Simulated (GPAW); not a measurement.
**How the form of the self-energy moves the gap of CsH (Pm-3m)**

How much does the gap of CsH (Pm-3m) depend on the approximation to the self-energy?

Calculated with GPAW 26.7.0; LDA and many-body steps on it, plane waves.

### Step 1. The starting structure

The structure is cubic, space group Pm-3m (No. 221). The conventional cell has a = 3.818 Å, b = 3.818 Å, c = 3.818 Å, α = 90.00°, β = 90.00°, γ = 90.00°. Nearest to Cs lie 8 H at 3.31 Å. Nearest to H lie 8 Cs at 3.31 Å. Farther neighbours are not listed.

Structure file:

```cif
data_structure
_symmetry_space_group_name_H-M 'Pm-3m'
_symmetry_Int_Tables_number 221
_cell_length_a 3.8184
_cell_length_b 3.8184
_cell_length_c 3.8184
_cell_angle_alpha 90.000
_cell_angle_beta 90.000
_cell_angle_gamma 90.000
_cell_volume 55.67
loop_
_atom_site_label
_atom_site_type_symbol
_atom_site_symmetry_multiplicity
_atom_site_Wyckoff_symbol
_atom_site_fract_x
_atom_site_fract_y
_atom_site_fract_z
_atom_site_occupancy
Cs1 Cs 1 a 0.00000 0.00000 0.00000 1
H1 H 1 b 0.50000 0.50000 0.50000 1
```

The cell and positions are those that the Materials Project relaxed with its own functionals (PBE, PBE+U or r2SCAN), kept fixed. Spin-orbit coupling is left out unless a step names it.

### Step 2. Empty states on the mesh, 4×4×4 mesh, 186 bands

This step: GPAW 26.7.0; DFT, LDA, plane waves, PAW.

The sums over transitions need many empty states on a uniform mesh; this step solves for them.

Input file run.py:

```python
import json
import numpy as np
from gpaw.mpi import world
from gpaw import GPAW

calc = GPAW('gs.gpw').fixed_density(kpts={'size': (4, 4, 4), 'gamma': True},
    parallel={'domain': 1, 'band': 1},
    txt='nscf.txt')
calc.diagonalize_full_hamiltonian(nbands=186)
calc.write('full.gpw', mode='all')
res = {}
kpts = calc.get_ibz_k_points()
res['kpts'] = kpts
res['eigenvalues'] = [calc.get_eigenvalues(kpt=k) for k in range(len(kpts))]
res['n_electrons'] = calc.get_number_of_electrons()

if world.rank == 0:
    with open('result.json', 'w') as f:
        json.dump(res, f, default=lambda x: x.tolist())
```

The run is started by

```console
mpirun -n 4 gpaw python run.py
```

Numbers of over 12 decimals in the logs are rounded to 6 here.

Output:

```text
Diagonalizing LCAO Hamiltonian
Converting LCAO to pw mode
convergence criteria:
- Maximum integral of absolute [eigenst]ate change: 4e-08 eV^2 / valence electron
maximum number of iterations: 100

SCF iterations
|iter     |     time |      energy | eigst |  dens |
|iter:   1|  |             | +1.94 |       |
|iter:   2|  |             | +0.82 |       |
|iter:   3|  |             | +0.13 |       |
|iter:   4|  |             | -0.89 |       |
|iter:   5|  |             | -2.45 |       |
|iter:   6|  |             | -4.41 |       |
|iter:   7|  |             | -5.96 |       |
|iter:   8|  |             | -7.44c|       |
SCF steps: 8
  __  _  _
 | _ |_)|_||  |
 |__||  | ||/\| - 26.7.0

Input parameters:
  mode=PW(ecut=600.0),
  convergence={'density': 1e-06, 'bands': -3},
  gpts=array([24, 24, 24]),
  kpts=MonkhorstPack(size=(4, 4, 4), gamma=True),
  maxiter=100,
  nbands=12,
  occupations=Occupations(name='fermi-dirac', width=0.001, fixmagmom=False),
  parallel={'domain': 1, 'band': 1},
  xc=XC(name='LDA')
Matrix size: 1871x1871
# Writing to full.gpw (mode='all')
  [... matrices ...]

timing:  # [seconds]
  Total: 17.379  # ━━━━━━━━━━━━━━━━━━━━━━━━━━━━━━━━━━━━━━━━━━━━━━━━━━━━━━━━━━
```

Elapsed: 24 s, on 4 MPI ranks of Intel Xeon Platinum 8259CL at 2.50GHz (Skylake/Cascade Lake), shared host; peak memory 1.7 GiB.

Numbers from this step:

```yaml
gap: 2.272 eV
k_of_the_valence_top: 0.5, 0.5, 0.5
k_of_the_conduction_bottom: 0.5, 0, 0
least_direct_gap: 2.457 eV
k_points_computed: 10
lowest_point_of_the_top_converged_band_above_the_valence_top: 117.5251 eV
```

On this mesh the gap is 2.272 eV.

### Step 3. G0W0, Godby-Needs plasmon pole

Now the one-shot GW correction: screening in the RPA, then the self-energy of the levels asked for.

This step: G0W0 with a vertex from the rALDA kernel on LDA, plane waves, PAW.

Input file run.py:

```python
import json
import numpy as np
from gpaw.mpi import world
from gpaw.response.g0w0 import G0W0

gw = G0W0('full.gpw',
    filename='gw',
    kpts=[0, 4, 9],
    bands=(3, 7),
    ecut=125,
    nbands=176,
    integrate_gamma='WS',
    ppa=True,
    xc='rALDA',
    fxc_mode=None,
    fxc_modes=['GWP', 'GWS', 'GWG'],
    do_GW_too=True)
gw.calculate()
res = {mode: {k: v for k, v in r.items() if k != 'sigma_eskwn'}
       for mode, r in gw.all_results.items()}

if world.rank == 0:
    with open('result.json', 'w') as f:
        json.dump(res, f, default=lambda x: x.tolist())
```

The run is started by

```console
mpirun -n 4 gpaw python run.py
```

Output:

```text
Using integrator: PointIntegrator
FrequencyGridDescriptor(from 0.000+0.000j to 0.000+27.211j eV, 2 points)
Nonperiodic BCs:  [False False False]
Using integrator: PointIntegrator
FrequencyGridDescriptor(from 0.000+0.000j to 0.000+27.211j eV, 2 points)
Nonperiodic BCs:  [False False False]
  ___  _ _ _
 |   || | | |
 | | || | | |
 |__ ||_____|
 |___|

BZ k-points: Symmetries present (total): 48

  [... matrices ...]
64 k-points: 4 x 4 x 4 Monkhorst-Pack grid + [1/8,1/8,1/8]
10 k-points in the irreducible part of the Brillouin zone
       k-points in crystal coordinates                weights
   0:     0.00000000    0.00000000    0.00000000          1/64
   1:     0.25000000    0.00000000    0.00000000          6/64
   2:     0.25000000    0.25000000    0.00000000         12/64
   3:     0.25000000    0.25000000    0.25000000          8/64
   4:     0.50000000    0.00000000    0.00000000          3/64
   5:     0.50000000    0.25000000    0.00000000         12/64
   6:     0.50000000    0.25000000    0.25000000         12/64
   7:     0.50000000    0.50000000    0.00000000          3/64
   8:     0.50000000    0.50000000    0.25000000          6/64
   9:     0.50000000    0.50000000    0.50000000          1/64

Distributing spins, k-points and bands (1 x 3 x 4) over 4 processes
Number of blocks: 1

Quasi particle states:
k-points (IBZ indices): [0, 4, 9]
Band range: (3, 7)
  [... matrices ...]
Computational parameters:
Plane wave cut-off: 125 eV
Number of bands: 176
Coulomb cutoff: None
Broadening: 0.1 eV

fxc modes: GW, GWG, GWP, GWS
Kernel: rALDA
Using Godby-Needs plasmon-pole approximation:
  Fitting energy: i*E0, E0 = 1.000 Hartree
Summing all q:

Calculating screened Coulomb potential
No Coulomb truncation
FrequencyGridDescriptor(from 0.000+0.000j to 0.000+27.211j eV, 2 points)
Removing empty qpoint cache files...

Calculating chi0 body with:
    Ground state adapter containing:
    Number of spins: 1
    Number of kpoints: 64
    Number of irreducible kpoints: 10
    Number of completely occupied states: 5
    Number of partially occupied states: 5
    Occupied states memory: 1.0546875 M / cpu

    Linear response parametrization:
    q_c: [0.0, 0.0, 0.0]
    Number of frequency points: 2
    Planewave cutoff: 125.0
    Number of bands: 176
    Number of planewaves: 179
    Broadening (eta): 1e-06
    comm.size: 4
    kncomm.size: 4
    blockcomm.size: 1

    Memory estimate of potentially large arrays:
        chi0_wGG: 0.977814 M / cpu
Integrating chi0 body.

Symmetries of q_c:
    Direct symmetries (Uq -> q): 48
    Indirect symmetries (TUq -> q): 0
In total 48 allowed symmetries.

  [... matrices ...]
10 groups of equivalent kpoints. 84.375% reduction.

Integral kind: response function
Integrating chi0 head and wings.

Symmetries of q_c:
    Direct symmetries (Uq -> q): 48
    Indirect symmetries (TUq -> q): 0
In total 48 allowed symmetries.

  [... matrices ...]
10 groups of equivalent kpoints. 84.375% reduction.

Integral kind: response function wings
Calculating rALDA kernel at 125.0 eV cutoff
q point 0 complete
q point 1 complete
q point 2 complete
q point 3 complete
q point 4 complete
q point 5 complete
q point 6 complete
q point 7 complete
q point 8 complete
q point 9 complete

Calculating chi0 body with:
    Ground state adapter containing:
    Number of spins: 1
[... the further q-points ...]

Results:
f:      Occupation numbers
eps:     KS-eigenvalues [eV]
vxc:     KS vxc [eV]
exx:     Exact exchange [eV]
sigma:   Self-energies [eV]
dsigma:  Self-energy derivatives
Z:       Renormalization factors
qp:      QP-energies [eV]

k-point 0 (0): (0.000, 0.000, 0.000)                GWP
band       f     eps     vxc     exx   sigma  dsigma       Z      qp
                                                                  GWP
   3   1.000  -4.266 -17.592 -21.692   2.341  -0.267   0.789  -5.654
   4   1.000   1.548  -9.383 -12.963   1.797  -0.316   0.760   0.193
   5   0.000   6.758  -9.555  -4.679  -3.916  -0.217   0.822   7.547
   6   0.000   6.758  -9.555  -4.679  -3.916  -0.217   0.822   7.547
                                                                  GWS
   3   1.000  -4.266 -17.592 -21.692   2.594  -0.223   0.818  -5.498
   4   1.000   1.548  -9.383 -12.963   2.464  -0.252   0.799   0.657
[...]
GWG
[...]
GW
[...]
k-point 1 (4): (0.500, 0.000, 0.000)                GWP
band       f     eps     vxc     exx   sigma  dsigma       Z      qp
                                                                  GWP
[...]
GWS
[...]
GWG
[...]
GW
[...]
k-point 2 (9): (0.500, 0.500, 0.500)                GWP
band       f     eps     vxc     exx   sigma  dsigma       Z      qp
                                                                  GWP
[...]
GWS
[...]
GWG
[...]
GW
[...]
4   1.000   3.685  -9.769 -12.812   1.269  -0.273   0.785   2.293
   5   0.000   6.142  -8.504  -4.296  -3.340  -0.195   0.836   6.868
   6   0.000   6.142  -8.504  -4.296  -3.340  -0.195   0.836   6.868
```

Elapsed: 8.1 min, on 4 MPI ranks; peak memory 3.8 GiB.

This step gave:

- gap with the vertex in the polarisability: 4.351 eV
- gap with the vertex in the self-energy: 4.549 eV
- gap with the vertex in both: 4.388 eV
- G0W0 gap on the points computed: 4.492 eV
- least direct G0W0 gap on the computed points: 4.575 eV
- Z at the valence top: 0.7853
- Z at the conduction bottom: 0.8373
- starting gap on the mesh: 2.272 eV
- k of the valence top: 0.5, 0.5, 0.5
- k of the conduction bottom: 0.5, 0, 0

The gap on the mesh goes from 2.27 eV to 4.49 eV, a correction of +2.22 eV.

### Step 4. G0W0 with rALDA vertex

Changes to run.py since step 3:

```diff
@@ -9,4 +9,4 @@
     bands=(3, 7),
-    ecut=125,
-    nbands=176,
+    ecut=75,
+    nbands=82,
     integrate_gamma='WS',
@@ -14,5 +14,3 @@
     xc='rALDA',
-    fxc_mode=None,
-    fxc_modes=['GWP', 'GWS', 'GWG'],
-    do_GW_too=True)
+    fxc_mode='GWG')
 gw.calculate()
```

The run is started by

```console
mpirun -n 4 gpaw python run.py
```

Output:

```text
Using integrator: PointIntegrator
FrequencyGridDescriptor(from 0.000+0.000j to 0.000+27.211j eV, 2 points)
Nonperiodic BCs:  [False False False]
Using integrator: PointIntegrator
FrequencyGridDescriptor(from 0.000+0.000j to 0.000+27.211j eV, 2 points)
Nonperiodic BCs:  [False False False]
  ___  _ _ _
 |   || | | |
 | | || | | |
 |__ ||_____|
 |___|

BZ k-points: Symmetries present (total): 48

  [... matrices ...]
64 k-points: 4 x 4 x 4 Monkhorst-Pack grid + [1/8,1/8,1/8]
10 k-points in the irreducible part of the Brillouin zone
       k-points in crystal coordinates                weights
   0:     0.00000000    0.00000000    0.00000000          1/64
   1:     0.25000000    0.00000000    0.00000000          6/64
   2:     0.25000000    0.25000000    0.00000000         12/64
[...]
8:     0.50000000    0.50000000    0.25000000          6/64
   9:     0.50000000    0.50000000    0.50000000          1/64

Distributing spins, k-points and bands (1 x 3 x 4) over 4 processes
Number of blocks: 1

Quasi particle states:
k-points (IBZ indices): [0, 4, 9]
Band range: (3, 7)
  [... matrices ...]
Computational parameters:
Plane wave cut-off: 75 eV
Number of bands: 82
Coulomb cutoff: None
Broadening: 0.1 eV

fxc modes: GWG
Kernel: rALDA
Using Godby-Needs plasmon-pole approximation:
  Fitting energy: i*E0, E0 = 1.000 Hartree
Summing all q:

Calculating screened Coulomb potential
No Coulomb truncation
FrequencyGridDescriptor(from 0.000+0.000j to 0.000+27.211j eV, 2 points)
Removing empty qpoint cache files...

Calculating chi0 body with:
    Ground state adapter containing:
    Number of spins: 1
    Number of kpoints: 64
    Number of irreducible kpoints: 10
    Number of completely occupied states: 5
    Number of partially occupied states: 5
[...]
kncomm.size: 4
    blockcomm.size: 1

    Memory estimate of potentially large arrays:
        chi0_wGG: 0.200226 M / cpu
Integrating chi0 body.

Symmetries of q_c:
    Direct symmetries (Uq -> q): 48
    Indirect symmetries (TUq -> q): 0
In total 48 allowed symmetries.

  [... matrices ...]
10 groups of equivalent kpoints. 84.375% reduction.

Integral kind: response function
Integrating chi0 head and wings.

Symmetries of q_c:
    Direct symmetries (Uq -> q): 48
    Indirect symmetries (TUq -> q): 0
In total 48 allowed symmetries.

  [... matrices ...]
10 groups of equivalent kpoints. 84.375% reduction.

Integral kind: response function wings
Calculating rALDA kernel at 75.0 eV cutoff
q point 0 complete
q point 1 complete
q point 2 complete
[...]
q point 8 complete
q point 9 complete

Calculating chi0 body with:
    Ground state adapter containing:
    Number of spins: 1
[... the further q-points ...]

Results:
f:      Occupation numbers
eps:     KS-eigenvalues [eV]
vxc:     KS vxc [eV]
exx:     Exact exchange [eV]
sigma:   Self-energies [eV]
dsigma:  Self-energy derivatives
Z:       Renormalization factors
qp:      QP-energies [eV]

k-point 0 (0): (0.000, 0.000, 0.000)                GWG
band       f     eps     vxc     exx   sigma  dsigma       Z      qp
                                                                  GWG
   3   1.000  -4.266 -17.592 -21.692   2.827  -0.232   0.812  -5.299
   4   1.000   1.548  -9.383 -12.963   2.570  -0.272   0.786   0.754
   5   0.000   6.758  -9.555  -4.679  -3.169  -0.185   0.844   8.199
[...]
k-point 1 (4): (0.500, 0.000, 0.000)                GWG
band       f     eps     vxc     exx   sigma  dsigma       Z      qp
                                                                  GWG
[...]
k-point 2 (9): (0.500, 0.500, 0.500)                GWG
band       f     eps     vxc     exx   sigma  dsigma       Z      qp
                                                                  GWG
[...]
5   0.000   6.142  -8.504  -4.296  -2.807  -0.179   0.848   7.330
   6   0.000   6.142  -8.504  -4.296  -2.807  -0.179   0.848   7.330
```

Wall time 1.7 min (4 MPI ranks); peak memory 2.4 GiB.

Numbers from this step:

```yaml
quasiparticle_gap_on_the_points_computed: 4.366 eV
least_direct_quasiparticle_gap_on_the_computed_points: 4.446 eV
z_at_the_valence_top: 0.7934
z_at_the_conduction_bottom: 0.8489
starting_gap_on_the_mesh: 2.272 eV
k_of_the_valence_top: 0.5, 0.5, 0.5
k_of_the_conduction_bottom: 0.5, 0, 0
```

Against G0W0 in GPAW (4×4×4 mesh, 176 bands, screening to 125 eV, Godby-Needs plasmon pole), the gap moves by −0.127 eV.

### Step 5. The runs together

Times are wall times on 4 MPI ranks of Intel Xeon Platinum 8259CL at 2.50GHz (Skylake/Cascade Lake), shared host, good to a factor of about two.

```
                           run   mesh  bands  screening cutoff (eV)  DFT gap (eV)  gap on the mesh (eV)  direct (eV)     time
G0W0, Godby-Needs plasmon pole  4×4×4    176                    125         2.272                 4.492        4.575  8.1 min
        G0W0 with rALDA vertex  4×4×4     82                     75         2.272                 4.366        4.446  1.7 min
```

### Step 6. What came out

```
G0W0, Godby-Needs plasmon pole : 4.492 eV
G0W0 with rALDA vertex         : 4.366 eV
known limits                   : not at the basis limit; no spin-orbit coupling; coarse k mesh
```

What this shows: G0W0 with rALDA vertex: −0.127 eV against G0W0, Godby-Needs plasmon pole, at other bands or cutoff, so not like for like. With the rALDA kernel as a vertex the gap is 4.35 eV (in the polarisability), 4.55 eV (in the self-energy) and 4.39 eV (in both), against 4.49 eV without. Bands and cutoff are finite, so the gap is not at the basis limit. The miss can reach some tenths of an eV and take either sign; the mesh is an error of its own. These stock PAW sets were not made for GW. In the G0W0 runs levels were corrected at 3 k points alone, so a gap called «on the mesh» is the least over those, and an edge elsewhere would be missed. The 4×4×4 mesh is coarse for this cell, which bears on the long-range parts of exchange and screening. The many-body steps are scalar-relativistic: spin-orbit coupling is not in them.

[Paths, hosts, dates, memory and timing lines, banners, echoed tables and standing remarks are left out of the program output.]

[Logs are printed without paths, hosts, clocks, repeated set-up lines and the standing remarks that a program may print on its own settings, such as how far it seeks lower states.]

[Runs of the session that timed out or met a known fault of the program may be left out.]

[Hosts, paths, dates, database ids (printed as entryN), source tags and the programs' standing remarks are cut or masked in the printed files.]
